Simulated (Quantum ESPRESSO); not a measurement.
# E(M) of CaMnO3, part 2 of 2

Wanted: E(M) for CaMnO3 from a parallel start.

Quantum ESPRESSO 7.5; PBE with U = 3.2 eV on Mn d (ortho-atomic projectors); plane waves with GBRV 1.5 PBE potentials, no spin-orbit coupling.

So far, magnetization (μB): step 2 (No moment imposed) 3.19; step 4 (tot magnetization 0.718, fixed moment 0.718 μB a cell) 0.718; step 5 (Kohn–Sham states 34, tot magnetization 1.436, fixed moment …) 1.44.

### Step 6. An input with a fault

As a test, an input with a fault in it is run.

pw.in reads:

```
&CONTROL
  calculation = 'scf'
  prefix = 'pwscf'
  outdir = './tmp'
  pseudo_dir = './pseudo'
  disk_io = 'nowf'
  tprnfor = .true.
  tstress = .true.
/
&SYSTEM
  ibrav = 0
  nat = 5
  ntyp = 3
  ecutwfc = 40
  ecutrho = 280
  nbnd = 33
  occupations = 'smearing'
  smearing = 'fd'
  degauss = 0.14699729
  nspin = 2
  starting_magnetization(1) = 0
  starting_magnetization(2) = 0.3
  starting_magnetization(3) = 0
/
&ELECTRONS
  conv_thr = 1d-08
  electron_maxstep = 100
  mixing_beta = 0.3
/
ATOMIC_SPECIES
Ca     40.0780 ca_pbe_v1.uspp.F.UPF
Mn     54.9380 mn_pbe_v1.5.uspp.F.UPF
O      15.9990 o_pbe_v1.2.uspp.F.UPF
CELL_PARAMETERS angstrom
   3.8017160000    0.0000000000    0.0000000000
   0.0000000000    3.8017160000    0.0000000000
   0.0000000000    0.0000000000    3.8017160000
ATOMIC_POSITIONS crystal
Ca      0.5000000000    0.5000000000    0.5000000000
Mn      0.0000000000    0.0000000000    0.0000000000
O       0.5000000000    0.0000000000    0.0000000000
O       0.0000000000    0.5000000000    0.0000000000
O       0.0000000000    0.0000000000    0.5000000000
K_POINTS automatic
6 6 6 0 0 0
HUBBARD {ortho-atomic}
U Mn-3d 3.2000
```

Launch:

```bash
OMP_NUM_THREADS=1 mpirun -n 2 pw.x -nk 2 -in pw.in > pw.out
```

The program printed:

```text
[banner, memory and clock lines left out]
Program PWSCF v.7.5 starts

     Message from routine setup:
     using ibrav=0 with symmetry is DISCOURAGED, use correct ibrav instead

     bravais-lattice index     =            0
     lattice parameter (alat)  =       7.1842  a.u.
     unit-cell volume          =     370.7965 (a.u.)^3
     number of atoms/cell      =            5
     number of atomic types    =            3
     number of electrons       =        43.00
     number of Kohn-Sham states=           33
     kinetic-energy cutoff     =      40.0000  Ry
     charge density cutoff     =     280.0000  Ry
     scf convergence threshold =      1.0E-08
     mixing beta               =       0.3000
     number of iterations used =            8  plain     mixing
     Exchange-correlation= SLA  PW   PBE  PBE
                           (   1   4   3   4   0   0   0)
     Hubbard projectors: ortho-atomic
     Hubbard parameters of DFT+U (Dudarev formulation) in eV:
     U(Mn-3d) =  3.2000

     Internal variables: lda_plus_u =T, lda_plus_u_kind = 0

     Internal variables: orbital_resolved =F, hub_pot_fix =F, apply_U = F

     [... lines left out ...]
     PseudoPot. # 1 for Ca read from file:
     ca_pbe_v1.uspp.F.UPF
     Pseudo is Ultrasoft + core correction, Zval = 10.0

     PseudoPot. # 2 for Mn read from file:
     mn_pbe_v1.5.uspp.F.UPF
     Pseudo is Ultrasoft + core correction, Zval = 15.0

     PseudoPot. # 3 for O  read from file:
     o_pbe_v1.2.uspp.F.UPF
     Pseudo is Ultrasoft + core correction, Zval =  6.0

     atomic species   valence    mass     pseudopotential
     Ca               10.00    40.07800     Ca( 1.00)
     Mn               15.00    54.93800     Mn( 1.00)
     O                 6.00    15.99900     O ( 1.00)

     Starting magnetic structure
     atomic species   magnetization
     Ca              0.000
     Mn              0.300
     O               0.000

     48 Sym. Ops., with inversion, found

   Cartesian axes

     site n.     atom                  positions (alat units)
         1        Ca     tau(   1) = (   0.5000000   0.5000000   0.5000000  )
         2        Mn     tau(   2) = (   0.0000000   0.0000000   0.0000000  )
         3        O      tau(   3) = (   0.5000000   0.0000000   0.0000000  )
         4        O      tau(   4) = (   0.0000000   0.5000000   0.0000000  )
         5        O      tau(   5) = (   0.0000000   0.0000000   0.5000000  )

     number of k points=    20  Fermi-Dirac smearing, width (Ry)=  0.1470

     Dense  grid:    29423 G-vectors     FFT dimensions: (  40,  40,  40)

     Smooth grid:    12797 G-vectors     FFT dimensions: (  30,  30,  30)

     Check: negative core charge=   -0.000029
     Generating pointlists ...
     new r_m :   0.2917 (alat units)  2.0955 (a.u.) for type    1
     new r_m :   0.2063 (alat units)  1.4817 (a.u.) for type    2
     new r_m :   0.2063 (alat units)  1.4817 (a.u.) for type    3

     Initial potential from superposition of free atoms

     starting charge      42.4945, renormalised to      43.0000

     STARTING HUBBARD OCCUPATIONS:

     =================== HUBBARD OCCUPATIONS ===================
     ------------------------ ATOM    2 ------------------------
     Tr[ns(  2)] (up, down, total) =   5.00000  0.00000  5.00000
     Atomic magnetic moment for atom   2 =   5.00000
     [... lines left out ...]
     Number of occupied Hubbard levels =    5.0000

     Atomic wfc used for Hubbard projectors are orthogonalized

     Starting wfcs are   35 randomized atomic wfcs

     Self-consistent Calculation

     iteration #  1     ecut=    40.00 Ry     beta= 0.30
     Davidson diagonalization with overlap
     ethr =  1.00E-02,  avg # of iterations =  4.1

     =================== HUBBARD OCCUPATIONS ===================
     ------------------------ ATOM    2 ------------------------
     Tr[ns(  2)] (up, down, total) =   3.27890  0.65279  3.93170
     Atomic magnetic moment for atom   2 =   2.62611
     [... lines left out ...]
     Number of occupied Hubbard levels =    3.9317

     total energy              =    -383.49263660 Ry
     estimated scf accuracy    <       1.95331685 Ry

     total magnetization       =     2.56 Bohr mag/cell
     absolute magnetization    =     2.75 Bohr mag/cell

     [... further iterations left out ...]

     iteration # 17     ecut=    40.00 Ry     beta= 0.30
     Davidson diagonalization with overlap
     ethr =  5.14E-11,  avg # of iterations =  2.1

     Magnetic moment per site  (integrated on atomic sphere of radius R)
     atom   1 (R=0.292)  charge=  8.2073  magn= -0.0000
     atom   2 (R=0.206)  charge= 11.8611  magn= -0.0002
     atom   3 (R=0.206)  charge=  5.1850  magn=  0.0000
     atom   4 (R=0.206)  charge=  5.1850  magn=  0.0000
     atom   5 (R=0.206)  charge=  5.1850  magn=  0.0000

     End of self-consistent calculation

     =================== HUBBARD OCCUPATIONS ===================
     ------------------------ ATOM    2 ------------------------
     Tr[ns(  2)] (up, down, total) =   2.66503  2.66524  5.33027
     Atomic magnetic moment for atom   2 =  -0.00020
     [... lines left out ...]
     Number of occupied Hubbard levels =    5.3303

     [... lines left out ...]
     the Fermi energy is    11.2845 ev

!    total energy              =    -384.17556985 Ry
     estimated scf accuracy    <          1.9E-09 Ry
     smearing contrib. (-TS)   =      -1.98273897 Ry
     internal energy E=F+TS    =    -382.19283088 Ry

     The total energy is F=E-TS. E is the sum of the following terms:
     one-electron contribution =    -173.22054967 Ry
     hartree contribution      =     109.54983527 Ry
     xc contribution           =     -60.39786430 Ry
     ewald contribution        =    -258.40955407 Ry
     Hubbard energy            =       0.28530189 Ry

     total magnetization       =    -0.00 Bohr mag/cell
     absolute magnetization    =     0.00 Bohr mag/cell

     convergence has been achieved in  17 iterations

     Forces acting on atoms (cartesian axes, Ry/au):

     atom    1 type  1   force =     0.00000000    0.00000000    0.00000000
     atom    2 type  2   force =     0.00000000    0.00000000    0.00000000
     atom    3 type  3   force =     0.00000000    0.00000000    0.00000000
     atom    4 type  3   force =     0.00000000    0.00000000    0.00000000
     atom    5 type  3   force =     0.00000000    0.00000000    0.00000000

     Total force =     0.000000     Total SCF correction =     0.000000

     Computing stress (Cartesian axis) and pressure

          total   stress  (Ry/bohr**3)                   (kbar)     P=      282.75
   0.00192210   0.00000000   0.00000000          282.75        0.00        0.00
   0.00000000   0.00192210   0.00000000            0.00      282.75        0.00
   0.00000000   0.00000000   0.00192210            0.00        0.00      282.75
```

The job ended after 33 s (2 MPI ranks of Arm Neoverse V2, shared host; peak memory 0.3 GiB; 65 s of CPU time).

Convergence was reached, yet the input spoils the result.

The fault in the input: a smearing of electronvolts.

The two runs compared:

```csv
quantity,this run,same start on sound input,difference
largest moment (μB),1.833e-4,2.7231,-2.72
magnetization (μB),0,3.191,-3.19
absolute magnetization (μB),0,3.55,-3.55
```

One result that differs is the largest moment, 1.8e-4 μB against 2.72 μB.

### Step 7. The curve

The runs not shown differ in the target, the start and the number of states alone. The point at 3.19 μB is the free run, entered with slope zero.

Table of energy over the lowest by total spin moment:

```csv
total spin moment (μB a cell),energy over the lowest (meV a cell)
0.00,2272
0.72,2096
1.44,1594
2.15,892
2.87,133
3.19,0
3.59,54.8
4.31,544
```

The dE/dM by total spin moment:

```csv
total spin moment (μB a cell),dE/dM (meV/μB)
0.00,0.0631
0.72,-484
1.44,-881
2.15,-1049
2.87,-989
3.19,0
3.59,293
4.31,1009
```

Largest site moment against total spin moment:

```csv
total spin moment (μB a cell),largest site moment (μB)
0.00,1.2e-4
0.72,0.723
1.44,1.44
2.15,2.05
2.87,2.61
3.19,2.72
3.59,2.85
4.31,3.10
```

### Step 8. Outcome

| Property | Result |
| --- | --- |
| moment of the free run | 3.19 μB a cell |
| energy at zero total moment | 2272 meV a cell over the lowest |
| ΔE/ΔM² from the lowest point to 3.59 and to 2.87 μB | 344 and 1303 meV/μB² |

At zero total moment the site moments vanish, so the 2272 meV a cell is the energy of forming them, the change of the Hubbard energy included. The points show one minimum alone. The cell holds one seeded atom, so opposed orders, which may lie lower, cannot form in it. Energies are free energies at an electronic temperature of 1160 K, which lowers moments and differences where the moments are itinerant. The smearing term is large for its width, so states at the Fermi level are partly filled: at this level the cell is a metal or has a gap of a few widths at most.

[Logs and program files are shortened in this print: banners, set-up blocks, solver, clock and traceback lines can be left out without a mark of their own.]

[Logs are printed without paths, hosts, clocks, repeated set-up lines and the standing remarks that a program may print on its own settings, such as how far it seeks lower states.]

[Hosts, paths, dates, database ids (printed as entryN), source tags and the programs' standing remarks are cut or masked in the printed files.]

[Where a cell is said to come from a database of computed structures, the database is the Materials Project.]
